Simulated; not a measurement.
# The substitutional impurity Ir_W in Na2WO4 (Fd-3m) at charge 0, part 2 of 2

One charge state (0) of a substitutional impurity in Na2WO4 (Fd-3m), run in a cell of 56 host atoms with 1 W taken out and 1 Ir put in.

Plane-wave PAW DFT, PBEsol; relaxation and single points of a defect supercell.

So far: The structure; Relaxation, PBEsol.

## 3. Levels and charges at this geometry

Level of this step: plane-wave PAW DFT, PBEsol; single point of a neutral defect supercell on the structure relaxed with PBEsol.

Defect states can disperse in a cell of this size, so the energy is taken again at a 2×2×2 shifted mesh, on the relaxed structure. This run also reports how far each state near the gap is spread, and the spin density at the nuclei.

The sampling is now a 2×2×2 shifted mesh.

The input, q0_M1.point/input.yaml:

```yaml
crystal:
  checkpoint: "../q0_M1.relax_smeared.run"
  host: checkpoint
basis:
  ecutwfc: 420
  xc_grid: 2
hamiltonian:
  xc: pbesol
kpoints:
  mp_grid: { grid: [2, 2, 2], shift: [0.5, 0.5, 0.5] }
magnetization:
  spin_polarized: true
  initial_magnetization: 1
  spin_locking: { lock_magnetization: hard }
scf:
  occupations: { method: fermi_dirac, width: 0.01 }
  max_iter: 60
output:
  forces: true
  eigenvalues: true
  charged_corrections:
    epsilon: 2.87
    static_epsilon: 6.09
    defect_position: [0.5, 0.5, 0.5]
  eigenstates: { localisation: true }
  populations: true
  efg: {}
  band_densities: [{ bands: [v1, v1] }, { bands: [c1, c1] }]
  write_density: true
  write_potential: true
  volumetric_format: npy
checkpoint:
  read: "../q0_M1.relax_smeared.run"
  write: "../q0_M1.point.run"
  compress: false
  write_wavefunctions: false
  write_every: 100000
```

Launch:

```sh
dft run input.yaml --threads 4 --pin off --max-ram 7536MiB --backend cpu --events-out ev --progress --plain --runs-dir out
```

Numbers of over 12 decimals in the logs are rounded to 6 here.

What it wrote:

```text
[...]
crystal.checkpoint: the structure is that of <dir>, a `relax` run, at its step 9: its result, under pbesol at a charge of 0 e; 56 atoms read, 0 with a starting moment; crystal.structure_sha256 for this input is
W, Ir: output.efg is read without spin–orbit coupling, which moves field gradients at and beside such atoms by some per cent and up to a factor of two; PAW files take it under magnetization.noncollinear and magnetization.spin_orbit
[...]
Crystal: 56 atoms, lattice volume = 755.835 Å³
Basis set: ecut = 420 eV, 14771 PW (Γ), exchange–correlation on 128×128×128 points (8 copies of the dense FFT grid, shifted against one another)
Bands: 282, of which v1, the nominal top of the filled ones, is band 226 counted from 1 (225 counted from 0)
Symmetry: 1 space group operations
[...]
k-points: 4 of 8 (time reversal used)
[...]
Stability of the state it starts from, as read at its close in the collinear treatment: not read negative (Ritz values of 1 − χ₀K, real part plus size of imaginary part, from 0.97 to 1.1, by its mixing steps under no symmetry); [...]
Starting moments: Σ|m| = 1 μB on 56 of 56 sites; this step starts from the density that it was given
[...]
iter 1 solved again at ethr=4.40e-7 eV; its pass at ethr=3.10e-3 eV (dr2=1.98e-3 eV) is discarded
[...]
SCF iter   5: F=-125187.159570 eV  HF=-125187.159570 eV  |F-HF|=1.70e-8  |Δ(HF+E_count)|=   2.07e-8  Δρ=1.52e-6 (↑1.50e-6 ↓1.52e-6)  dr2=6.21e-8  dr2_m=8.65e-10  M=1.000 μB ∫|m|=1.083 μB  ethr=2.22e-11  ⟨swp⟩=6.0  Hψ=11925  notcnv=0
SCF 1 converged in 5 iterations: F = -125187.159570 eV  dr2 = 6.21e-8
[...]
SCF converged after 5 iterations
Magnetization: 1.0000 μB (226.0000 up, 225.0000 down)
Absolute magnetization: 1.0842 μB (∫|ρ↑−ρ↓|, with the PAW one-centre terms)
[...]
Per-site moments (μB) at R_I (Å): [(0.000933101, 0.967722), (3.4191260264078372e-6, 0.982470), (0.000946509, 0.967479), [... 53 left out ...]
Free energy (F): -125187.159570 eV
[...]
Internal energy: -125187.159570 eV  (E = F + TS)
E sigma→0 (E₀):  -125187.159570 eV
Entropy (-TS):   -0.000000 eV (-0.000 meV/atom)
Fermi energy:    7.006396 (↑ 7.268348, ↓ 7.006396) eV
[...]
--- Forces (eV/Å), atoms counted from 1 ---
  atom   1  Na     0.00061841     0.00082701     0.00038433
  atom   2  Na     0.00021369     0.00031649    -0.00047416
  [... 21 atoms left out ...]
  atom  24  Ir     0.01523714     0.00260726     0.00031114
  atom  25  O      0.00310830     0.00236609    -0.00134488
  atom  26  O     -0.00025928     0.00124532     0.00264968
  [... 5 atoms left out ...]
  atom  32  O      0.00198029     0.00058381     0.00129957
  [... 2 atoms left out ...]
  atom  35  O      0.00065890     0.00248837     0.00149243
  [... 2 atoms left out ...]
  atom  38  O      0.00266939     0.00095401     0.00265877
  [... 3 atoms left out ...]
  atom  42  O     -0.00204280     0.00237599    -0.00107459
  [... 4 atoms left out ...]
  atom  47  O     -0.00429691     0.00069087    -0.00052572
  [... 4 atoms left out ...]
  atom  52  O     -0.00641998    -0.00173440    -0.00024770
  atom  53  O     -0.00398966    -0.00287450    -0.00267498
  [... 3 atoms left out ...]
  max |Σ_I F_I| component: 6.19e-5 eV/Å
--- PAW observables at the nuclei: V_zz in 10²¹ V/m², potentials from the cell's mean, atoms counted from 1 ---
  [... 46 lines on atoms farther from the defect left out ...]
  atom  24  Ir V_zz =   -16.515773   η = 0.0018   by run symmetry: allowed
            electrostatic potential = -15772.337651 V   contact ρ = 11152235.475028 e/Å³   contact ρ_s (e/Å³): all electrons -4.496651, valence -2.832552
  atom  25  O  V_zz =    +1.844734   η = 0.1464   by run symmetry: allowed
[...]
atom  26  O  V_zz =    +1.918775   η = 0.1548   by run symmetry: allowed
[...]
atom  32  O  V_zz =    +1.849156   η = 0.1434   by run symmetry: allowed
[...]
atom  35  O  V_zz =    +1.847785   η = 0.1453   by run symmetry: allowed
[...]
atom  38  O  V_zz =    +1.845270   η = 0.1459   by run symmetry: allowed
[...]
atom  42  O  V_zz =   +12.223098   η = 0.3952   by run symmetry: allowed
[...]
atom  47  O  V_zz =   +12.286334   η = 0.3913   by run symmetry: allowed
[...]
atom  52  O  V_zz =   +12.273651   η = 0.3917   by run symmetry: allowed
[...]
atom  53  O  V_zz =   +12.213470   η = 0.3968   by run symmetry: allowed
[...]
--- Band table (eV; the first three rows and the last of 8) ---
[...]
[... further k-points left out ...]
--- Löwdin populations: 56 sites ---
  site symbol       q [e]    m [muB]
     0     Na      8.2636     0.0013
     1     Na      8.2634    -0.0000
  [... 21 atoms left out ...]
    23     Ir     15.1898     0.4173
    24      O      6.7430    -0.0003
    25      O      6.7360     0.0007
  [... 5 atoms left out ...]
    31      O      6.7432    -0.0003
  [... 2 atoms left out ...]
    34      O      6.7431    -0.0003
  [... 2 atoms left out ...]
    37      O      6.7429    -0.0003
  [... 3 atoms left out ...]
    41      O      6.7446     0.1390
  [... 4 atoms left out ...]
    46      O      6.7449     0.1407
  [... 4 atoms left out ...]
    51      O      6.7448     0.1404
    52      O      6.7444     0.1387
  [... 3 atoms left out ...]
  spilling = 0.004667 (of n_electrons = 451.000000)
--- Band densities, each state counted as filled ---
  window                                       electrons  max residual (eV)  cut levels
  bands: [v1, v1]                    1.000000 + 1.000000             2.1e-5           0
  bands: [c1, c1]                    1.000000 + 1.000000             3.2e-5           0
```

Wall time 2 min (4 threads of Arm Neoverse V1, shared host); peak memory 4.3 GiB.

Under PBEsol at a 2×2×2 shifted mesh the largest force component on this structure is 0.02 eV/Å.

From eigenstates.tsv, first k-point; energies on the run's zero. The participation number counts the atoms that a state is spread over, of 56; bands count from 0.

| spin | band | energy (eV) | occupation | participation | largest share on | share |
| --- | --- | --- | --- | --- | --- | --- |
| down | 219 | 4.253 | 1.00 | 23.2 | O30 | 0.10 |
| down | 220 | 4.290 | 1.00 | 29.6 | O36 | 0.06 |
| down | 221 | 4.331 | 1.00 | 26.8 | O42 | 0.07 |
| down | 222 | 4.332 | 1.00 | 22.9 | O53 | 0.10 |
| down | 223 | 4.362 | 1.00 | 17.9 | O47 | 0.14 |
| down | 224 | 6.854 | 1.00 | 4.1 | Ir24 | 0.41 |
| down | 225 | 7.159 | 0.00 | 4.2 | Ir24 | 0.41 |
| down | 226 | 8.028 | 0.00 | 3.9 | Ir24 | 0.44 |
| down | 227 | 8.030 | 0.00 | 3.9 | Ir24 | 0.44 |
| down | 228 | 8.862 | 0.00 | 4.4 | Ir24 | 0.42 |
| down | 229 | 9.652 | 0.00 | 14.7 | W21 | 0.14 |
| up | 220 | 4.248 | 1.00 | 25.1 | O36 | 0.07 |
| up | 221 | 4.298 | 1.00 | 26.3 | O40 | 0.07 |
| up | 222 | 4.311 | 1.00 | 27.7 | O40 | 0.06 |
| up | 223 | 4.328 | 1.00 | 23.9 | O48 | 0.06 |
| up | 224 | 6.557 | 1.00 | 4.4 | Ir24 | 0.39 |
| up | 225 | 6.708 | 1.00 | 4.2 | Ir24 | 0.41 |
| up | 226 | 7.835 | 0.00 | 3.9 | Ir24 | 0.44 |
| up | 227 | 7.837 | 0.00 | 3.9 | Ir24 | 0.44 |
| up | 228 | 8.730 | 0.00 | 4.3 | Ir24 | 0.42 |
| up | 229 | 9.651 | 0.00 | 15.1 | W21 | 0.14 |
| up | 230 | 9.656 | 0.00 | 13.2 | W22 | 0.22 |

Under PBEsol at the first k-point of a 2×2×2 shifted mesh, the highest filled state is spin down, spread over 4 of 56 atoms, and the lowest empty one, 0.31 eV above it, is spin down, spread over 4 of 56 atoms.

Valence electrons by atom (Löwdin), nearest atoms first, with the excess over far atoms of the same element, which can also hold differences between inequivalent host sites (the log counts sites from 0):

| atom | distance from the centre (Å) | electrons | excess |
| --- | --- | --- | --- |
| Ir24 | 0.01 | 15.190 | - |
| O52 | 1.80 | 6.745 | 0.008 |
| O53 | 1.81 | 6.744 | 0.007 |
| O42 | 1.81 | 6.745 | 0.008 |
| O47 | 1.81 | 6.745 | 0.008 |
| O38 | 3.72 | 6.743 | 0.006 |
| O32 | 3.72 | 6.743 | 0.006 |
| O35 | 3.72 | 6.743 | 0.006 |

The largest moments in the atoms' spheres: Ir24 0.31, O47 0.11, O52 0.11, O42 0.10, O53 0.10, Na11 0.00 μB.

Contact couplings A = (2/3) μ0 ge μB gN μN ρs / (2S h), for each element's most abundant magnetic isotope:

| atom | isotope | distance from the centre (Å) | contact spin density (e/Å³) | A (MHz) |
| --- | --- | --- | --- | --- |
| Ir24 | 193Ir | 0.01 | -4.50 | -58.2 |
| Na11 | 23Na | 3.80 | 0.0259 | 4.5 |
| Na8 | 23Na | 3.80 | 0.0259 | 4.5 |
| Na3 | 23Na | 3.80 | 0.0257 | 4.5 |
| Na6 | 23Na | 3.80 | 0.0257 | 4.5 |
| Na16 | 23Na | 3.79 | 0.0256 | 4.5 |
| Na9 | 23Na | 3.80 | 0.0255 | 4.5 |
| Na14 | 23Na | 3.80 | 0.0254 | 4.5 |
| Na1 | 23Na | 3.80 | 0.0254 | 4.4 |
| O47 | 17O | 1.81 | 0.0374 | -3.4 |

Spin density in the ac plane at fractional y = 0.500, through the centre, with atoms of W and Ir within 0.45 Å of it.

Values in e/Å³, 13 rows by 16 columns, each cell a mean:
```
0.00 0.00 0.00 0.00 0.00 0.00 0.00 0.00 0.00 0.00 0.00 0.00 0.00 0.00 0.00 0.00
0.00 0.00 0.00 0.00 0.00 0.00 0.00 0.00 0.00 0.00 0.00 0.00 0.00 0.00 0.00 0.00
0.00 0.00 0.00 0.00 0.00 0.00 0.00 0.00 0.00 0.00 0.00 0.00 0.00 0.00 0.00 0.00
0.00 0.00 0.00 0.00 0.00 0.00 0.00 0.00 0.00 0.00 0.00 0.00 0.00 0.00 0.00 0.00
0.00 0.00 0.00 0.00 0.00 0.00 0.00 0.01 0.03 0.00 0.00 0.00 0.00 0.00 0.00 0.00
0.00 0.00 0.00 0.00 0.00 0.00 0.03 0.13 0.26 0.04 0.00 0.00 0.00 0.00 0.00 0.00
0.00 0.00 0.00 0.00 0.00 0.00 0.14 0.27 0.24 0.24 0.02 0.00 0.00 0.00 0.00 0.00
0.00 0.00 0.00 0.00 0.00 0.00 0.00 0.10 0.21 0.01 0.00 0.00 0.00 0.00 0.00 0.00
0.00 0.00 0.00 0.00 0.00 0.00 0.00 0.00 0.01 0.00 0.00 0.00 0.00 0.00 0.00 0.00
0.00 0.00 0.00 0.00 0.00 0.00 0.00 0.00 0.00 0.00 0.00 0.00 0.00 0.00 0.00 0.00
0.00 0.00 0.00 0.00 0.00 0.00 0.00 0.00 0.00 0.00 0.00 0.00 0.00 0.00 0.00 0.00
0.00 0.00 0.00 0.00 0.00 0.00 0.00 0.00 0.00 0.00 0.00 0.00 0.00 0.00 0.00 0.00
0.00 0.00 0.00 0.00 0.00 0.00 0.00 0.00 0.00 0.00 0.00 0.00 0.00 0.00 0.00 0.00
```
Columns run along a (9.1 Å), rows up along c (9.1 Å). Atoms in or near the plane, at fractional coordinates: W at (0.00, 0.00), Ir at (0.50, 0.50).

Electrostatic potential energy in the ac plane at fractional y = 0.500, through the centre, with atoms of W and Ir within 0.45 Å of it. With pseudopotentials it is smooth inside the atoms' cores, unlike the true potential.

Ten even steps from '0' (-48 eV) to '9' (11 eV), each cell a mean:
```
00379999999999999999998610
13689999999999999999999852
67899999999999999999999987
99999999999999999999999999
99999999999999999999999999
99999999999999999999999999
99999999999999999999999999
99999999999999999999999999
99999999999988899999999999
99999999998744579999999999
99999999997300158999999999
99999999996000037999999999
99999999996100038999999999
99999999998521368999999999
99999999999877789999999999
99999999999999999999999999
99999999999999999999999999
99999999999999999999999999
99999999999999999999999999
99999999999999999999999999
88999999999999999999999988
45789999999999999999999864
01589999999999999999999730
00379999999999999999998510
```
Columns run along a (9.1 Å; values clipped at the 3rd and 97th percentile), rows up along c (9.1 Å). Atoms in or near the plane, at fractional coordinates: W at (0.00, 0.00), Ir at (0.50, 0.50).

Valence density in the ac plane at fractional y = 0.500, through the centre, with atoms of W and Ir within 0.45 Å of it. It is the smooth field of the valence electrons, not physical close to the nuclei.

Ten steps, logarithmic in the rise over the least value, from '0' (0.0 e/Å³) to '9' (9.0 e/Å³), each cell a mean:
```
88631000000000000000012478
76432100011000001100012357
43332100111100011100012333
22221100111000011100012222
01111000010000001000001111
00000000000000000000000000
00000000111100011100000000
00111001122211122210011100
00111101233333333311011110
00111001234466543310011100
00000000134789863210000000
00000000125899974200000000
00000000125899963210000000
00011001234578753210001100
00111001234444443311011110
00111001233222233210011100
00010000112111112110001000
00000000000000001000000000
00000000000000000000000000
11111000111000011100011211
22322100111100011110012332
65432100111000011100012345
87532100000000000000012468
88631000000000000000012478
```
Columns run along a (9.1 Å), rows up along c (9.1 Å). Atoms in or near the plane, at fractional coordinates: W at (0.00, 0.00), Ir at (0.50, 0.50).

From the caveats of place-levels on the PBEsol run of this state at a 2×2×2 shifted mesh, each cut to its opening words:

- charge 0 (1 μB): its displacements don't fall off away from the defect: farther atoms stand 0.017 Å off the host's places
- charge 0 (1 μB): flagged: stability check not made

## 4. What came out

```yaml
charge: 0
total_moment: 1.00 μB, locked in the input
energy_gained_in_the_first_finished_relaxation_of_this_state_as_set_up: 1.20 eV, from the randomly displaced start
largest_displacement_from_the_ideal_sites: 0.16 Å
neighbours_of_ir24: O 1.81, O 1.81, O 1.81, O 1.81, O 3.72, O 3.72, O 3.72, O 3.72, O 3.76, O 3.76, O 3.76, O 3.76, Na 3.76, O 3.76 Å
move_of_ir24_off_its_site: 0.00 Å
highest_filled_state_at_the_first_k_point: spin down, spread over 4 of 56 atoms
lowest_empty_state_at_the_first_k_point: 0.31 eV above it, spin down, spread over 4 of 56 atoms
largest_moment_in_an_atom_s_sphere: 0.31 μB on Ir24
largest_contact_hyperfine_coupling: -58 MHz (193Ir, Ir24)
```

At charge 0 the cell relaxes by 1.20 eV from its start (a figure that depends in part on that start) in its first finished relaxation; after the last one (PBEsol) atoms stand up to 0.16 Å from the ideal sites; at the first k-point the highest filled state is spread over 4 of 56 atoms and the lowest empty one lies 0.31 eV above it. place-levels (PBEsol) holds charge 0 at 1 μB, and puts (0/−1) at 3.48 eV above the valence top, with a gap of 4.98 eV. The energy fell by 1.197 eV from the randomly displaced start; against the sites as typed, O42 ends farthest off, by 0.16 Å, once the mean shift is taken out. Fixed occupations did not converge here, and a width of 0.01 eV did. Limits: PBEsol makes the gap too small and tends to spread out bound carriers; spin–orbit coupling, which can matter with heavy atoms, is left out.

[Logs are printed without paths, hosts, clocks, repeated set-up lines and the standing remarks that a program may print on its own settings, such as how far it seeks lower states.]

[Hosts, paths, dates, database ids (printed as entryN), source tags and the programs' standing remarks are cut or masked in the printed files.]

[A defect's name tells the site on which it was built; relaxed atoms can leave that site.]

[For some hosts the program warned that the k-mesh of the response run may be too coarse for force constants and the static dielectric constant; such warnings are not shown here.]
